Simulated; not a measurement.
# Bands by layer and vacuum level of monolayer T-MnBr2, part 4 of 4

How far below the vacuum do the levels of monolayer T-MnBr2 lie, and where along the normal do they sit?

DFT, LDA, plane-wave PAW, default files, scalar-relativistic.

So far, gap on the k-mesh (eV): step 2 (the crystal that the slab is cut from) 1.09.

## Step 5: A slab without images along the normal

Cutting the Coulomb interaction along the normal removes the images by another route.

The input, input.yaml:

```yaml
crystal:
  lattice:
    - [3.6715741037, 0.0, 0.0]
    - [-1.8357870519, 3.1796764457, 0.0]
    - [0.0, 0.0, 18.095]
  atoms:
    - { symbol: Br, position: [0.3333333333, 0.6666666667, 0.5832472832] }
    - { symbol: Mn, position: [0.0, 0.0, 0.5], spin: 4.0 }
    - { symbol: Br, position: [0.6666666667, 0.3333333333, 0.4167527168] }
  periodic: [true, true, false]
magnetization:
  spin_polarized: true
kpoints:
  mp_grid: { grid: [12, 12, 1] }
scf:
  occupations: { method: fermi_dirac, width: 0.02 }
  n_extra_bands: 8
hamiltonian:
  xc: lda
  pseudopotentials: { kind: paw }
output:
  forces: true
  write_potential: true
  volumetric_format: []
  dos:
    projected: true
    de: 0.05
    e_range: [-30, 12]
    method: { smearing: { sigma: 0.12, scheme: gaussian } }
```

Launch:

```sh
> dft run input.yaml --threads 2 --pin off --max-ram 4096MiB --backend cpu --events-out ev --progress --plain --runs-dir out
```

Numbers of over 12 decimals in the logs are rounded to 6 here.

The program printed:

```text
Warning: crystal.periodic: the lattice vector that does not repeat stood 0.000° off the slab's normal, 18.095 Å along it as the deck builds it. The run solves the slab on a vector along the normal, 29.825 Å long, with every atom where it was (on the deck's vector they left 15.08 Å outside them, and the widest stretch free of ions among them is 1.51 Å). A fractional position that the run reports is one of the run's ce [...]
crystal.periodic: the lattice vector that does not repeat stood 0.000° off the slab's normal, 18.095 Å along it as the deck builds it. The run solves the slab on a vector along the normal, 29.825 Å long, with every atom where it was (on the deck's vector they left 15.08 Å outside them, and the widest stretch free of ions among them is 1.51 Å). A fractional position that the run reports is one of the run's cell, which [...]
[...]
Crystal: 3 atoms, lattice volume = 348.195 Å³
Basis set: ecut = 420 eV, 6795 PW (Γ)
Bands: 23, of which v1, the nominal top of the filled ones, is band 15 counted from 1 (14 counted from 0)
Symmetry: 12 space group operations
[...]
k-points: 19 of 144
[...]
Starting moments: Σ|m| = 4 μB on 1 of 3 sites
[...]
SCF iter  12: F=-9230.465046 eV  HF=-9230.465046 eV  |F-HF|=1.82e-12  |Δ(HF+E_count)|=   6.94e-8  Δρ=2.55e-8 (↑1.74e-8 ↓2.55e-8)  dr2=4.04e-12  dr2_m=2.91e-13  M=5.000 μB ∫|m|=5.001 μB  ethr=3.18e-12  ⟨swp⟩=11.1  Hψ=5535  notcnv=0
SCF 1 converged in 12 iterations: F = -9230.465046 eV  dr2 = 4.04e-12
[...]
SCF converged after 12 iterations
Magnetization: 5.0000 μB (17.0000 up, 12.0000 down)
Absolute magnetization: 5.0000 μB (∫|ρ↑−ρ↓|, with the PAW one-centre terms)
[...]
Per-site moments (μB) at R_I (Å): [(0.137761, 1.072707), (4.284273, 1.072707), (0.137761, 1.072707)]
Free energy (F): -9230.465046 eV
[...]
Internal energy: -9230.465046 eV  (E = F + TS)
E sigma→0 (E₀):  -9230.465046 eV
Fermi energy:    -5.264630 eV
[...]
--- Forces (eV/Å), atoms counted from 1 ---
  atom   1  Br    -0.00000000    -0.00000000     0.07635170
  atom   2  Mn     0.00000000    -0.00000000     0.00000000
  atom   3  Br     0.00000000     0.00000000    -0.07635170
  max |Σ_I F_I| component: 1.45e-20 eV/Å
--- Band table (eV; the first three rows and the last of 38) ---
  k-point 0 ↑: bands = [... 11 lower, -8.0869, -7.7242, -7.4316, -7.4316, -5.6104, -5.6104, -2.4752, -1.3185, ... 4 higher]
  k-point 1 ↑: bands = [... 11 lower, -8.2046, -7.9015, -7.3693, -7.3458, -5.8534, -5.6541, -2.1708, -0.9377, ... 4 higher]
  k-point 2 ↑: bands = [... 11 lower, -8.1007, -7.9814, -7.3127, -7.3077, -6.2585, -5.7408, -1.4982, -0.3913, ... 4 higher]
  k-point 18 ↓: bands = [... 11 lower, -8.6294, -4.1320, -3.9465, -3.9465, -3.1098, -3.1098, 0.0985, 1.3246, ... 4 higher]
  the weakly bound empty levels are not read free of the cell's end (no_gap_told)
```

It took 19 s on 2 threads of Arm Neoverse V2, shared host; peak memory 0.62 GiB.

Numbers from this step:

- Fermi energy: -5.265 eV

Simulated valence spectra by photon energy, shown to 13 eV, since a deeper line would dwarf them at some energies; the 100 % can be that line's tail at the edge; this run's widths, added to any smearing of the DOS itself: Gaussian 0.15 eV, Lorentzian 0.2 eV. Intensity against binding energy, zero at the Fermi level; values in % of the maximum within 13 eV:

```csv
binding energy (eV),60 eV,150 eV,1486.7 eV,5950 eV
-1,0.823,0.846,0.858,0.798
0,3.69,3.78,3.51,3.14
1,39.5,40.0,31.5,27.1
2,58.6,59.0,38.8,30.4
3,45.0,48.2,81.9,79.7
4,28.5,31.5,70.0,70.2
5,19.7,22.8,66.5,70.2
6,7.52,8.91,28.7,32.3
7,0.791,0.884,2.08,2.28
8,0.386,0.425,0.894,1.03
9,0.248,0.275,0.578,0.732
10,0.181,0.204,0.463,0.670
11,0.146,0.171,0.450,0.757
12,0.133,0.167,0.545,1.05
```

From the Fermi level. Table of planar mean, electrostatic potential by z:

z (Å), planar mean, electrostatic potential (eV) and a bar from the least value:
```
        0        5.3 ##############################
        1        5.3 ##############################
        2        5.3 ##############################
        3        5.3 ##############################
        4        5.3 ##############################
        5        5.2 ##############################
        6        4.9 #############################
        7       -3.5 ###########
        8       -7.2 ##
        9       -8.3 
       10       -6.0 #####
       11       -5.4 ######
       12        4.8 #############################
       13        5.2 ##############################
       14        5.3 ##############################
       15        5.3 ##############################
       16        5.3 ##############################
       17        5.3 ##############################
       18        5.3 ##############################
       19        5.3 ##############################
       20        5.3 ##############################
       21        5.3 ##############################
       22        5.3 ##############################
       23        5.3 ##############################
       24        5.3 ##############################
       25        5.3 ##############################
       26        5.3 ##############################
       27        5.3 ##############################
       28        5.3 ##############################
       29        5.3 ##############################
```

Spectra as before, but with a recipe of its own (widths, and in some runs the light), which changes peak heights and what is resolved: Gaussian 0.15 eV, Lorentzian 0.2 eV plus 0 times the binding energy, unpolarised light, analyser at 60°, emission 0° from the normal, Fermi edge at 77 K; some photon energies differ too.

Side by side:

| quantity | this run | base run | difference |
| --- | --- | --- | --- |
| work function, upper face (eV) | 5.2646 | 5.2647 | -1.0e-4 |
| work function, lower face (eV) | 5.2646 | 5.2647 | -1.0e-4 |

The work function move by 0.00 eV at most against the base run, so this change doesn't matter for them.

## Step 6: Other settings

This step: DFT, LDA, plane-wave PAW, default files, scalar-relativistic; changed: scf.occupations.method = "gaussian", scf.occupations.width = 0.01, kpoints.mp_grid.grid = [4, 4, 1].

Other settings are tried.

input.yaml, as its differences from that of step 5:

```diff
@@ -9,3 +9,2 @@
     - { symbol: Br, position: [0.6666666667, 0.3333333333, 0.4167527168] }
-  periodic: [true, true, false]
 magnetization:
@@ -13,5 +12,5 @@
 kpoints:
-  mp_grid: { grid: [12, 12, 1] }
+  mp_grid: { grid: [4, 4, 1] }
 scf:
-  occupations: { method: fermi_dirac, width: 0.02 }
+  occupations: { method: gaussian, width: 0.01 }
   n_extra_bands: 8
```

The program printed:

```text
[...]
Crystal: 3 atoms, lattice volume = 211.249 Å³
Basis set: ecut = 420 eV, 4129 PW (Γ)
Bands: 23, of which v1, the nominal top of the filled ones, is band 15 counted from 1 (14 counted from 0)
Symmetry: 12 space group operations
[...]
k-points: 4 of 16
[...]
Starting moments: Σ|m| = 4 μB on 1 of 3 sites
[...]
SCF iter  12: F=-9230.438583 eV  HF=-9230.438583 eV  |F-HF|=1.46e-11  |Δ(HF+E_count)|=   5.17e-8  Δρ=3.66e-8 (↑1.37e-8 ↓3.66e-8)  dr2=4.86e-12  dr2_m=8.58e-13  M=5.000 μB ∫|m|=5.001 μB  ethr=2.29e-12  ⟨swp⟩=7.4  Hψ=999  notcnv=0
SCF 1 converged in 12 iterations: F = -9230.438583 eV  dr2 = 4.86e-12
[...]
SCF converged after 12 iterations
Magnetization: 5.0000 μB (17.0000 up, 12.0000 down)
Absolute magnetization: 5.0000 μB (∫|ρ↑−ρ↓|, with the PAW one-centre terms)
[...]
Per-site moments (μB) at R_I (Å): [(0.138021, 1.072707), (4.285820, 1.072707), (0.138021, 1.072707)]
Free energy (F): -9230.438583 eV
[...]
Internal energy: -9230.438583 eV  (E = F + TS)
E sigma→0 (E₀):  -9230.438583 eV
Fermi energy:    -1.198469 eV
[...]
--- Forces (eV/Å), atoms counted from 1 ---
  atom   1  Br    -0.00000000     0.00000000     0.07606920
  atom   2  Mn    -0.00000000    -0.00000000     0.00000000
  atom   3  Br     0.00000000    -0.00000000    -0.07606920
  max |Σ_I F_I| component: 1.85e-17 eV/Å
--- Band table (eV; the first three rows and the last of 8) ---
  k-point 0 ↑: bands = [... 11 lower, -4.0315, -3.6693, -3.3623, -3.3623, -1.5461, -1.5461, 1.5875, 2.7441, ... 4 higher]
  k-point 1 ↑: bands = [... 11 lower, -4.2051, -3.9816, -3.3126, -3.2840, -2.2805, -1.7306, 3.1155, 3.4435, ... 4 higher]
  k-point 2 ↑: bands = [... 11 lower, -4.5834, -4.0871, -3.7120, -3.5171, -1.7886, -1.7100, 2.1972, 3.3009, ... 4 higher]
  k-point 3 ↓: bands = [... 11 lower, -4.3185, -0.1927, -0.0468, 0.2289, 0.7550, 1.1547, 4.1880, 4.8666, ... 4 higher]
```

It took 2.8 s on 2 threads; peak memory 0.38 GiB.

Residual by cycle:

cycle, log10 residual and a bar from the least value:
```
        1       -0.4 ##############################
        2       -1.0 ############################
        3       -0.9 #############################
        4       -1.2 ############################
        5       -2.3 #########################
        6       -3.9 ####################
        7       -4.5 ###################
        8       -6.1 ##############
        9       -6.8 ############
       10       -7.7 ##########
       11       -9.2 ######
       12      -11.3
```

The run finished with changed settings (scf.occupations.method = "gaussian", scf.occupations.width = 0.01 and kpoints.mp_grid.grid = [4, 4, 1]); it serves as a test.

The two runs compared:

| quantity | this run | sound run | difference |
| --- | --- | --- | --- |
| free energy (eV) | -9230.4 | -9230.5 | 0.0264 |
| energy at zero smearing (eV) | -9230.4 | -9230.5 | 0.0264 |
| Fermi energy (eV) | -1.1985 | -1.2065 | 0.00803 |
| magnetization (μB) | 5 | 5.0000 | 1.2e-9 |
| absolute magnetization (μB) | 5.0000 | 5.0000 | -2.6e-7 |
| share of occupied states in no projected shell (of the occupied states in the window) | 0.008 | 0.0082 | -2.0e-4 |

## Step 7: Summary of results

| Quantity | Value |
| --- | --- |
| work function | 5.26 eV |

What this shows: The Fermi level of monolayer T-MnBr2 lies 5.26 eV below the vacuum. At 1486.7 eV the valence spectrum has its highest listed peaks within 13 eV at 0.7 eV (Br 4p), 2.2 eV (Br 4p), 3.4 eV (Br 4p), 4.5 eV (Br 4p) and 5.2 eV (Br 4p). The shell named is the one with most of the intensity, cross sections included, not always the one with most states there. In the main run, from 1486.7 eV towards hard X-rays the Br 4s share grows by 28 points, as its cross section falls more slowly with photon energy than those of the shells it gains on. With Coulomb interaction cut along the normal, the gap goes from 0.70 to 0.70 eV. The state is magnetic, reached from one typed start. Where the gap is narrow, the read-outs count from the Fermi level, which lies inside the gap. The metal moments are parallel here, while many such compounds order antiferromagnetically, which changes gaps and band edges.

[Logs are printed without paths, hosts, clocks, repeated set-up lines and the standing remarks that a program may print on its own settings, such as how far it seeks lower states.]

[Hosts, paths, dates, database ids (printed as entryN), source tags and the programs' standing remarks are cut or masked in the printed files.]

[Maps of the electrostatic potential energy from the program leave out the sawtooth potential of an applied field or a dipole correction, so their vacuum need not be flat; work functions include it.]
